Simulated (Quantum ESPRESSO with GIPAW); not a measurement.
# 11B shielding of BP under strain

GIPAW runs (PBEsol, plane-wave PAW from pslibrary 1.0.0 recipes, cutoffs 55 and 330 Ry, one 12×12×7 mesh for all shielding runs; Quantum ESPRESSO with GIPAW, a patched development version; no spin-orbit coupling, no macroscopic shape term) on BP, space group P6_3mc before straining. The cell below is strained equally along all axes, and the atoms are relaxed in pw.x at each strain, zero included.

```
P B
1.0
     3.18832    0.00000    0.00000
    -1.59416    2.76116    0.00000
     0.00000    0.00000    5.29007
P B
2 2
Direct
  0.33333 0.66667 0.37459
  0.66667 0.33333 0.87459
  0.33333 0.66667 0.00041
  0.66667 0.33333 0.50041
```

The cell is a computed entry of the Materials Project; it need not be the form that is stable at ambient conditions.

The bonds are those of B (atom 3; BP4). One row is withheld.

```csv
strain (%),mean bond (Å),σ_iso P (ppm),σ_iso B (ppm),span B (ppm)
-2,1.9237,457.41,139.09,10.8
-1.5,1.9335,456.39,137.12,9.9
-1,1.9433,455.06,135.13,9.1
0,1.9629,451.44,131.09,7.5
+0.5,1.9727,?,?,?
+1,1.9825,446.54,126.98,6.0
+2,2.0022,440.30,122.81,4.6
```

**Task.** Fit σ_iso of B against strain, judge whether a straight line is enough, and predict the withheld row at +0.5 %.

1. With n = 6: Σx = -1.500, Σy = 792.22, Σx² = 12.2500, Σxy = -246.390.

2. Slope b = (nΣxy − ΣxΣy)/(nΣx² − (Σx)²) = -4.07 ppm per %, intercept a = (Σy − bΣx)/n = 131.02 ppm.

3. Residuals (run less line), in the order of the table: -0.07, -0.00, +0.04, +0.07, +0.03, -0.07 ppm. They bend in one sense; the largest is 0.4 % of the range of σ, so a line serves for most purposes and a parabola takes up the rest: σ = 131.09 − 4.071 x − 0.035 x², with residuals of 0.01 ppm or less.

4. At +0.5 % (inside the fitted range) the line gives 128.98 ppm and the parabola 129.05 ppm.

5. The run gives:

```csv
strain (%),mean bond (Å),σ_iso P (ppm),σ_iso B (ppm),span B (ppm)
+0.5,1.9727,449.15,129.04,6.7
```

Prediction less run: the line misses by -0.06 ppm, the parabola by +0.01 ppm. By the parabola, a strain of +1 % changes σ of B by -4.11 ppm and one of −1 % by +4.04 ppm; the mean slope is -4.07 ppm per %, or 2.1 ppm for 0.01 Å of mean bond length. The shift moves the opposite way, scaled by the slope of a reference line. Over the table σ of P goes from 457.41 to 440.30 ppm. Zero strain is the database's lattice with relaxed atoms, not this functional's rest cell, and neither cutoff nor mesh was tested for the slopes. The omitted shape term, common to all sites, changes with strain too. This build of gipaw.x prints that it is not audited and that its numbers are no references by themselves. The relaxations ran on cheaper settings and stop at small residual forces, which adds noise that small residuals can't be told from. 11B is quadrupolar, so a real line also moves with the field gradient, which is not computed here.

Wall times in the study that this comes from, which may hold more runs than are used here (PBEsol, BP, 4 atoms, k-mesh 12×12×7, cutoff 55 Ry), all on 4 MPI ranks of Arm Neoverse V1, shared host:

| program | run | runs | wall time |
| --- | --- | --- | --- |
| Quantum ESPRESSO's pw.x | SCF | 7 | 13 to 18 s each |
| Quantum ESPRESSO's gipaw.x | NMR shieldings | 7 | 2.3 to 2.5 min each |

Each time is that of one step. Some steps read the files of earlier runs, which need not all be listed here.

[Banner, clock, file and message-heading lines were taken out of the pw.x and gipaw.x logs.]

[Logs are printed without paths, hosts, clocks, repeated set-up lines and the standing remarks that a program may print on its own settings, such as how far it seeks lower states.]

[Hosts, paths, dates, database ids (printed as entryN), source tags and the programs' standing remarks are cut or masked in the printed files.]

[This study's Quantum ESPRESSO runs used a patched development version (8.0dev).]
